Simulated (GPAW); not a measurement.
# Ge K-edge XANES of Mg2Ge (Fm-3m)

Aim: the near-edge shape at the Ge K edge of Mg2Ge (Fm-3m), and what the core hole does to it.

Calculated with GPAW 26.7.0; X-ray absorption from dipole matrix elements to empty bands, plane-wave PAW LDA.

The database entry behind the starting cell differs from later determinations by our own check (0.1 to 0.3 % short, probably kX units), so it need not match the best structure at ambient conditions.

## 1. The structure

It takes space group Fm-3m (No. 225, cubic). The conventional cell has a = 6.378 Å, b = 6.378 Å, c = 6.378 Å, α = 90.00°, β = 90.00°, γ = 90.00°. Ge has 8 Mg at 2.76 Å nearest. Mg has 4 Ge at 2.76 Å nearest. Farther neighbours are not listed.

## 2. The field without a hole

A plain self-consistent run shows whether there is a gap, which decides the set-up of the core-hole run.

scf.py

```python
import numpy as np
from ase import Atoms
from ase.parallel import parprint, paropen
from gpaw import GPAW, PW, FermiDirac, Mixer, MixerDif, setup_paths
from gpaw.test import gen
setup_paths.insert(0, '.')
gen('Ge', name='nch1s', xcname='LDA', corehole=(1, 0, 0), write_xml=True)
from gpaw.mpi import world
world.barrier()

atoms = Atoms('GeMg2',
    cell=[[0, 3.189, 3.189],
     [3.189, 0, 3.189],
     [3.189, 3.189, 0]],
    scaled_positions=[[0, 0, 0],
     [0.75, 0.75, 0.75],
     [0.25, 0.25, 0.25]],
    pbc=True)
atoms.calc = calc = GPAW(legacy_gpaw=True, mode=PW(430, force_complex_dtype=True), xc='LDA', setups={0: 'nch1s'},
    kpts={'size': (7, 7, 7), 'gamma': True}, occupations=FermiDirac(0.05),
    charge=0, mixer=Mixer(0.1, 5, 50), maxiter=150,
    convergence={'density': 0.0001, 'eigenstates': 1e-6}, txt='scf.txt')
energy = atoms.get_potential_energy() + calc.get_reference_energy()
ef = calc.get_fermi_level()
out = dict(energy=energy, fermi=ef, forces=atoms.get_forces().tolist())
parprint(f'all-electron energy {energy:.4f} eV, Fermi level {ef:.4f} eV')
ev = np.array([[calc.get_eigenvalues(k, s) for k in range(len(calc.get_ibz_k_points()))] for s in range(calc.get_number_of_spins())])
out['homo'], out['lumo'], out['counts'] = ev[ev < ef].max(), ev[ev > ef].min(), sorted(set((ev < ef).sum((0, 2)).tolist()))
out['filled'] = (ev[:, 0] < ef).sum(1).tolist()
import json
with paropen('out.json', 'w') as f:
    json.dump(out, f)
```

The run is started by

```sh
$ OMP_NUM_THREADS=1 mpirun -n 4 gpaw python scf.py
```

Numbers of over 12 decimals in the logs are rounded to 6 here.

What it wrote:

```text
Input parameters:
  convergence: {density: 0.0001,
                eigenstates: 1e-06}
  kpts: {gamma: True,
         size: (7, 7, 7)}
  maxiter: 150
  mixer: {backend: pulay,
          beta: 0.1,
          method: separate,
          nmaxold: 5,
          weight: 50}
  mode: {ecut: 430.0,
         force_complex_dtype: True,
         name: pw}
  occupations: {fixmagmom: False,
                name: fermi-dirac,
                width: 0.05}
  setups: {0: nch1s}

Initialize ...

[... PAW data sets ...]

Reference energy: -67872.277751  # eV

Spin-paired calculation

[... convergence settings ...]
Symmetries present (total): 48
  [... symmetry matrices ...]

343 k-points: 7 x 7 x 7 Monkhorst-Pack grid
20 k-points in the irreducible part of the Brillouin zone
       k-points in crystal coordinates                weights
   0:     0.00000000    0.00000000    0.00000000          1/343
   1:     0.14285714    0.14285714    0.00000000          6/343
   2:     0.14285714    0.14285714    0.14285714          8/343
   3:     0.28571429    0.14285714    0.14285714         12/343
   4:     0.28571429    0.28571429    0.00000000          6/343
   5:     0.28571429    0.28571429    0.14285714         24/343
   6:     0.28571429    0.28571429    0.28571429          8/343
   7:     0.42857143   -0.28571429   -0.28571429         12/343
   8:     0.42857143    0.28571429   -0.42857143         48/343
   9:     0.42857143    0.28571429   -0.28571429         24/343
          ...
  19:     0.42857143    0.42857143    0.42857143          8/343

Wave functions: Plane wave expansion
  Cutoff energy: 430.000 eV
  Number of coefficients (min, max): 1298, 1363
  Pulay-stress correction: 0.000000 eV/Ang^3 (de/decut=0.000000)
  Using FFTW library
  Wavefunction extrapolation:
    Improved wavefunction reuse through dual PAW basis

Occupation numbers: Fermi-Dirac:
  width: 0.0500  # eV

Eigensolver
   Davidson(niter=2)

Densities:
  Coarse grid: 24*24*24 grid
  Fine grid: 48*48*48 grid
  Total Charge: 0.000000

Density mixing:
  Method: separate
  Backend: pulay
  Linear mixing parameter: 0.1
  old densities: 5
  Width of damping distribution: 1.1
  Damping of long wavelength oscillations: 50

[... Hamiltonian set-up ...]
Number of atoms: 3
Number of atomic orbitals: 20
Number of bands in calculation: 19
Number of valence electrons: 24
Bands to converge: occupied

... initialized

Initializing position-dependent things.

Density initialized from atomic densities
Creating initial wave functions:
  19 bands from LCAO basis set

                      Mg

            Mg

       Ge

Atomic positions and initial magnetic moments

Positions:
   0 Ge     0.000000    0.000000    0.000000    ( 0.0000,  0.0000,  0.0000)
   1 Mg     4.783500    4.783500    4.783500    ( 0.0000,  0.0000,  0.0000)
   2 Mg     1.594500    1.594500    1.594500    ( 0.0000,  0.0000,  0.0000)

Unit cell:
           periodic     x           y           z      points  spacing
  1. axis:    yes    0.000000    3.189000    3.189000    24     0.1534
  2. axis:    yes    3.189000    0.000000    3.189000    24     0.1534
  3. axis:    yes    3.189000    3.189000    0.000000    24     0.1534

  Lengths:   4.509927   4.509927   4.509927
  Angles:   60.000000  60.000000  60.000000

Effective grid spacing dv^(1/3) = 0.1674

iter:   1   -10.224395
iter:   2   -10.085480   -1.16  -1.14
iter:   3    -9.823102   -1.39  -1.22
iter:   4    -9.822055   -2.31  -1.62
iter:   5    -9.816100c  -3.05  -1.85
iter:   6    -9.815730c  -3.95  -2.84
iter:   7    -9.815606c  -4.95  -3.17
iter:   8    -9.815548c  -5.72  -3.55
iter:   9    -9.815550c  -6.84c -3.93
iter:  10    -9.815550c  -7.25c -4.36c

Converged after 10 iterations.

Dipole moment: (-0.000000, -0.000000, -0.000000) |e|*Ang

Energy contributions relative to reference atoms: (reference = -67872.277751)

Kinetic:        +10.583200
Potential:       -6.397323
External:        +0.000000
XC:             -13.854538
Entropy (-ST):   -0.000863
Local:           -0.146458
SIC:             +0.000000
--------------------------
Free energy:     -9.815981
Extrapolated:    -9.815550

Showing only first 2 kpts
 Kpt  Band  Eigenvalues  Occupancy
  0    10      4.32644    1.80599
  0    11      4.32644    1.80599
  0    12      5.25659    0.00000
  0    13      7.11420    0.00000

  1    10      3.69619    2.00000
  1    11      3.69619    2.00000
  1    12      6.38720    0.00000
  1    13      6.74113    0.00000

Fermi level: 4.43798

Gap: 0.259 eV
Transition (v -> c):
  (s=0, k=0, n=11, [0.00, 0.00, 0.00]) -> (s=0, k=16, n=12, [0.43, 0.43, 0.00])
Direct/indirect transitions are different
Direct gap: 0.930 eV
Transition at: (s=0, k=0, n=11, [0.00, 0.00, 0.00])

Forces in eV/Ang:
  0 Ge    0.00000    0.00000    0.00000
  1 Mg   -0.00000   -0.00000    0.00000
  2 Mg   -0.00000   -0.00000    0.00000
Scalar-relativistic atomic LDA calculation for Ge (Germanium, Z=32)
Core hole in 1s state (1s occupation: 2.0)
600 radial gridpoints.
|------------------------------------------------|
|------------------------------------------------|
[... the atom generator's iteration count ...]

Energy contributions:
-------------------------
Kinetic:    +2131.696277
XC:           -76.507741
Potential:  -4150.554705
-------------------------
Total:      -2095.366170

state      eigenvalue         ekin         rmax
-----------------------------------------------
1s^2.0 :  -401.842866   515.090131        0.031
2s^2.0 :   -50.305902    98.964053        0.176
2p^6.0 :   -44.029760    96.564637        0.141
3s^2.0 :    -6.161413    22.614711        0.543
3p^6.0 :    -4.240727    20.252387        0.543
3d^10.0:    -1.086330    14.971427        0.502
4s^2.0 :    -0.438785     2.517022        1.731
4p^2.0 :    -0.148734     1.354017        2.197
-----------------------------------------------
(units: Bohr and Hartree)

Generating PAW setup
Kinetic energy of the core from tauc = 2147.271331
Cutoffs:
rc(s)=1.900
rc(p)=1.900
rc(d)=1.900
rc(vbar)=1.710
rc(comp)=1.900
rc(nct)=1.900

Kinetic energy of the core states: 2123.954199
Charge: 0.0
Core electrons: 28.0
Valence electrons: 4.0
Pseudo-core charge: 2.362372
Shape function alpha=2.770
Pseudo-electron charge 6.607509
state    eigenvalue         norm
--------------------------------
4s(2) :    -0.438785     1.111852
*s    :     0.561215
4p(2) :    -0.148734     1.010717
*p    :     0.851266
*d    :     0.000000
--------------------------------

Diagonalizing with gridspacing h=0.050

state   all-electron     PAW
-------------------------------
4s:      -0.438785    -0.439067
4p:      -0.148734    -0.148919
*d:                    0.033272
*f:                    0.068661
-------------------------------
all-electron energy -67882.0933 eV, Fermi level 4.4380 eV
```

Elapsed: 6.1 s, on 4 MPI ranks of Intel Xeon Platinum 8488C (Sapphire Rapids), shared host; peak memory 0.17 GiB.

The mesh shows a gap of only 0.26 eV, so the system is treated as a metal and the core electron is put at the Fermi level (neutral cell).

## 3. Spectrum without a core hole, Ge atom 1

Without a hole the spectrum is the empty density of states of the right symmetry on the absorber, weighted by matrix elements. It needs only the small cell and serves as the baseline. The data set with a hole of occupation 0 only carries the core orbital.

The absorber has 8 Mg at 2.76 Å (cubic, site symmetry m-3m).

xas.py

```python
import numpy as np
from ase import Atoms
from ase.parallel import parprint, paropen
from gpaw import GPAW, PW, FermiDirac, Mixer, MixerDif, setup_paths
from gpaw.test import gen
setup_paths.insert(0, '.')
gen('Ge', name='nch1s', xcname='LDA', corehole=(1, 0, 0), write_xml=True)
from gpaw.mpi import world
world.barrier()

atoms = Atoms('GeMg2',
    cell=[[0, 3.189, 3.189],
     [3.189, 0, 3.189],
     [3.189, 3.189, 0]],
    scaled_positions=[[0, 0, 0],
     [0.75, 0.75, 0.75],
     [0.25, 0.25, 0.25]],
    pbc=True)
atoms.calc = calc = GPAW(legacy_gpaw=True, mode=PW(430, force_complex_dtype=True), xc='LDA', setups={0: 'nch1s'},
    kpts={'size': (9, 9, 9), 'gamma': True}, occupations=FermiDirac(0.1),
    charge=0, mixer=Mixer(0.1, 5, 50), maxiter=150,
    convergence={'density': 0.0001, 'eigenstates': 1e-6}, txt='scf.txt')
energy = atoms.get_potential_energy() + calc.get_reference_energy()
ef = calc.get_fermi_level()
out = dict(energy=energy, fermi=ef, forces=atoms.get_forces().tolist())
parprint(f'all-electron energy {energy:.4f} eV, Fermi level {ef:.4f} eV')
ev = np.array([[calc.get_eigenvalues(k, s) for k in range(len(calc.get_ibz_k_points()))] for s in range(calc.get_number_of_spins())])
out['homo'], out['lumo'], out['counts'] = ev[ev < ef].max(), ev[ev > ef].min(), sorted(set((ev < ef).sum((0, 2)).tolist()))
out['filled'] = (ev[:, 0] < ef).sum(1).tolist()

from ase.units import Ha
from gpaw.xas import dipole_matrix_elements
nb = int(calc.get_number_of_electrons() / 2) + 42
top, nb = nb, nb + 8 + nb // 12
nscf = calc.fixed_density(kpts={'size': (7, 7, 7), 'gamma': True}, nbands=nb,
    convergence={'bands': top, 'eigenstates': 5e-3}, maxiter=60, txt='nscf.txt')
cell = atoms.cell.array
ops = [cell.T @ U.T @ np.linalg.inv(cell.T) for U in nscf.wfs.kd.symmetry.op_scc]
E = np.arange(-25, 34, 0.1)
fwhm = np.interp(E, [4, 25], [1.96, 3.5])
Y, X, zero, highest = 0, 0, 1e9, 1e9
for spin in range(nscf.get_number_of_spins()):
    wfs = nscf.wfs
    mine = wfs.bd.get_slice()  # this rank's bands
    A = dipole_matrix_elements(wfs.setups[0])
    eps = np.zeros((wfs.kd.nibzkpts, nb))
    d = np.zeros((3, A.shape[1], wfs.kd.nibzkpts, nb), complex)
    for kpt in wfs.kpt_u:
        if kpt.s == spin and 0 in kpt.P_ani:
            eps[kpt.k, mine] = kpt.eps_n * Ha
            d[:, :, kpt.k, mine] = (kpt.weight * wfs.nspins / 2) ** 0.5 * np.inner(A, kpt.P_ani[0])
    world.sum(eps)
    world.sum(d)
    T = np.einsum('amkn,bmkn->abkn', d, d.conj()).real
    T = sum(np.einsum('ai,ijkn,bj->abkn', R, T, R) for R in ops) / len(ops)
    empty = eps > ef
    zero, highest = min(zero, eps[empty].min()), min(highest, eps[:, top - 1].min())
    lines = [(eps, T, empty)] if spin == 0 else lines + [(eps, T, empty)]
for eps, T, empty in lines:
    f = np.einsum('aakn->akn', T).reshape(3, -1)
    x = eps.ravel() - zero
    w = np.interp(x, E, fwhm) / 2.35482
    g = np.exp(-0.5 * ((E[:, None] - x) / w) ** 2) / (w * (2 * np.pi) ** 0.5)
    Y = Y + (f * empty.ravel()) @ g.T
    X = X + (f * ~empty.ravel()) @ g.T
out.update(E=E.round(2).tolist(), xas=Y.tolist(), xes=X.tolist(), zero=zero, valid=highest - zero, nk=len(eps), nb=nb)
for i in range(0, len(E), 10):
    parprint(f'{E[i]:7.2f}', *(f'{v:10.3e}' for v in Y[:, i]))
import json
with paropen('out.json', 'w') as f:
    json.dump(out, f)
```

The run is started by

```sh
$ OMP_NUM_THREADS=1 mpirun -n 4 gpaw python xas.py
```

What it wrote:

```text
Input parameters:
  convergence: {density: 0.0001,
                eigenstates: 1e-06}
  kpts: {gamma: True,
         size: (9, 9, 9)}
  maxiter: 150
  mixer: {backend: pulay,
          beta: 0.1,
          method: separate,
          nmaxold: 5,
          weight: 50}
  mode: {ecut: 430.0,
         force_complex_dtype: True,
         name: pw}
  occupations: {fixmagmom: False,
                name: fermi-dirac,
[...]
*p    :     0.851266
*d    :     0.000000
--------------------------------

Diagonalizing with gridspacing h=0.050

state   all-electron     PAW
-------------------------------
4s:      -0.438785    -0.439067
4p:      -0.148734    -0.148919
*d:                    0.033272
*f:                    0.068661
-------------------------------
all-electron energy -67882.1024 eV, Fermi level 4.4413 eV
[...]
32.00  8.810e-08  8.810e-08  8.810e-08
  33.00  8.688e-08  8.688e-08  8.688e-08
[key lines of the parts left out:]
Converged after 10 iterations.
Dipole moment: (-0.000000, -0.000000, -0.000000) |e|*Ang
Free energy:     -9.827825
Fermi level: 4.44133
```

Elapsed: 11 s, on 4 MPI ranks; peak memory 0.21 GiB.

The Ge K spectrum, Ge atom 1, no core hole (energy from the lowest empty level; intensity scaled to a mean of 1 over the first 20 eV):

| E (eV) | intensity |
| --- | --- |
| -2.00 | 0.00 |
| -1.25 | 0.00 |
| -0.50 | 0.02 |
| 0.25 | 0.09 |
| 1.00 | 0.28 |
| 1.75 | 0.53 |
| 2.50 | 0.72 |
| 3.25 | 0.86 |
| 4.00 | 1.02 |
| 4.75 | 1.14 |
| 5.50 | 1.16 |
| 6.25 | 1.27 |
| 7.00 | 1.44 |
| 7.75 | 1.32 |
| 8.50 | 0.94 |
| 9.25 | 0.72 |
| 10.00 | 0.79 |
| 10.75 | 0.91 |
| 11.50 | 0.94 |
| 12.25 | 0.97 |
| 13.00 | 1.03 |
| 13.75 | 1.05 |
| 14.50 | 1.02 |
| 15.25 | 1.04 |
| 16.00 | 1.14 |
| 16.75 | 1.24 |
| 17.50 | 1.26 |
| 18.25 | 1.26 |
| 19.00 | 1.31 |
| 19.75 | 1.35 |
| 20.50 | 1.30 |
| 21.25 | 1.13 |
| 22.00 | 0.91 |
| 22.75 | 0.72 |
| 23.50 | 0.61 |
| 24.25 | 0.58 |
| 25.00 | 0.57 |
| 25.75 | 0.56 |
| 26.50 | 0.54 |
| 27.25 | 0.55 |
| 28.00 | 0.59 |
| 28.75 | 0.64 |
| 29.50 | 0.68 |

Main maxima below 29 eV (height): 7.2 eV (1.45), 13.6 eV (1.06) and 19.8 eV (1.36). A K edge sees empty p states on the absorber.

The same matrix elements for filled bands give the Ge K emission of Ge atom 1 (ground-state approximation; energy from the lowest empty level, largest value 1):

| E (eV) | emission |
| --- | --- |
| -24.00 | 0.00 |
| -23.25 | 0.00 |
| -22.50 | 0.00 |
| -21.75 | 0.00 |
| -21.00 | 0.00 |
| -20.25 | 0.00 |
| -19.50 | 0.00 |
| -18.75 | 0.00 |
| -18.00 | 0.00 |
| -17.25 | 0.00 |
| -16.50 | 0.00 |
| -15.75 | 0.00 |
| -15.00 | 0.00 |
| -14.25 | 0.00 |
| -13.50 | 0.00 |
| -12.75 | 0.00 |
| -12.00 | 0.00 |
| -11.25 | 0.00 |
| -10.50 | 0.00 |
| -9.75 | 0.00 |
| -9.00 | 0.00 |
| -8.25 | 0.00 |
| -7.50 | 0.00 |
| -6.75 | 0.01 |
| -6.00 | 0.06 |
| -5.25 | 0.22 |
| -4.50 | 0.42 |
| -3.75 | 0.57 |
| -3.00 | 0.74 |
| -2.25 | 0.94 |
| -1.50 | 0.97 |
| -0.75 | 0.70 |
| 0.00 | 0.31 |
| 0.75 | 0.08 |
| 1.50 | 0.01 |
| 2.25 | 0.00 |
| 3.00 | 0.00 |

Emission maxima: -1.8 eV (1.00).

## 4. Supercell without a hole, the energy reference

The photon energy needs a difference of total energies, so the cell and mesh of the coming hole run are first run without a hole.

Changes to scf.py since step 2:

```diff
@@ -10,12 +10,21 @@
 
-atoms = Atoms('GeMg2',
-    cell=[[0, 3.189, 3.189],
-     [3.189, 0, 3.189],
-     [3.189, 3.189, 0]],
+atoms = Atoms('Ge4Mg8',
+    cell=[[-6.378, 0, 0],
+     [0, 0, 6.378],
+     [0, 6.378, 0]],
     scaled_positions=[[0, 0, 0],
+     [0, 0.5, 0.5],
+     [0.5, 0, 0.5],
+     [0.5, 0.5, 0],
+     [0.25, 0.75, 0.75],
+     [0.25, 0.25, 0.25],
+     [0.75, 0.75, 0.25],
+     [0.75, 0.25, 0.75],
+     [0.75, 0.25, 0.25],
      [0.75, 0.75, 0.75],
-     [0.25, 0.25, 0.25]],
+     [0.25, 0.25, 0.75],
+     [0.25, 0.75, 0.25]],
     pbc=True)
 atoms.calc = calc = GPAW(legacy_gpaw=True, mode=PW(430, force_complex_dtype=True), xc='LDA', setups={0: 'nch1s'},
-    kpts={'size': (7, 7, 7), 'gamma': True}, occupations=FermiDirac(0.05),
+    kpts={'size': (4, 4, 4), 'gamma': True}, occupations=FermiDirac(0.1),
     charge=0, mixer=Mixer(0.1, 5, 50), maxiter=150,
```

The run is started by

```sh
$ OMP_NUM_THREADS=1 mpirun -n 4 gpaw python scf.py
```

What it wrote:

```text
Input parameters:
  convergence: {density: 0.0001,
                eigenstates: 1e-06}
  kpts: {gamma: True,
         size: (4, 4, 4)}
  maxiter: 150
  mixer: {backend: pulay,
          beta: 0.1,
          method: separate,
          nmaxold: 5,
          weight: 50}
  mode: {ecut: 430.0,
         force_complex_dtype: True,
         name: pw}
  occupations: {fixmagmom: False,
                name: fermi-dirac,
[...]
4s(2) :    -0.438785     1.111852
*s    :     0.561215
4p(2) :    -0.148734     1.010717
*p    :     0.851266
*d    :     0.000000
--------------------------------

Diagonalizing with gridspacing h=0.050

state   all-electron     PAW
-------------------------------
4s:      -0.438785    -0.439067
4p:      -0.148734    -0.148919
*d:                    0.033272
*f:                    0.068661
-------------------------------
all-electron energy -271528.3959 eV, Fermi level 4.4400 eV
[key lines of the parts left out:]
Converged after 10 iterations.
Dipole moment: (-0.000000, -0.000000, -0.000000) |e|*Ang
Free energy:    -39.298834
Fermi level: 4.43997
```

Run time: 16 s. Hardware: 4 MPI ranks; peak memory 0.24 GiB; 61 s of CPU time.

Reference energy: -271528.396 eV with the cores included.

[end of part 1 of 2]

[Banner, clock and machine lines of the logs are left out without a mark of their own.]

[Logs are printed without paths, hosts, clocks, repeated set-up lines and the standing remarks that a program may print on its own settings, such as how far it seeks lower states.]

[Hosts, paths, dates, database ids (printed as entryN), source tags and the programs' standing remarks are cut or masked in the printed files.]

[Lists of maxima count a maximum above −3 eV only where it reaches 4 % of the highest in the window and stands out from its surroundings by 2 % of it (1.5 % where it reaches 55 %); shoulders and weaker maxima are passed over, and of the rest the first, up to two pre-edge ones and the few strongest are named.]
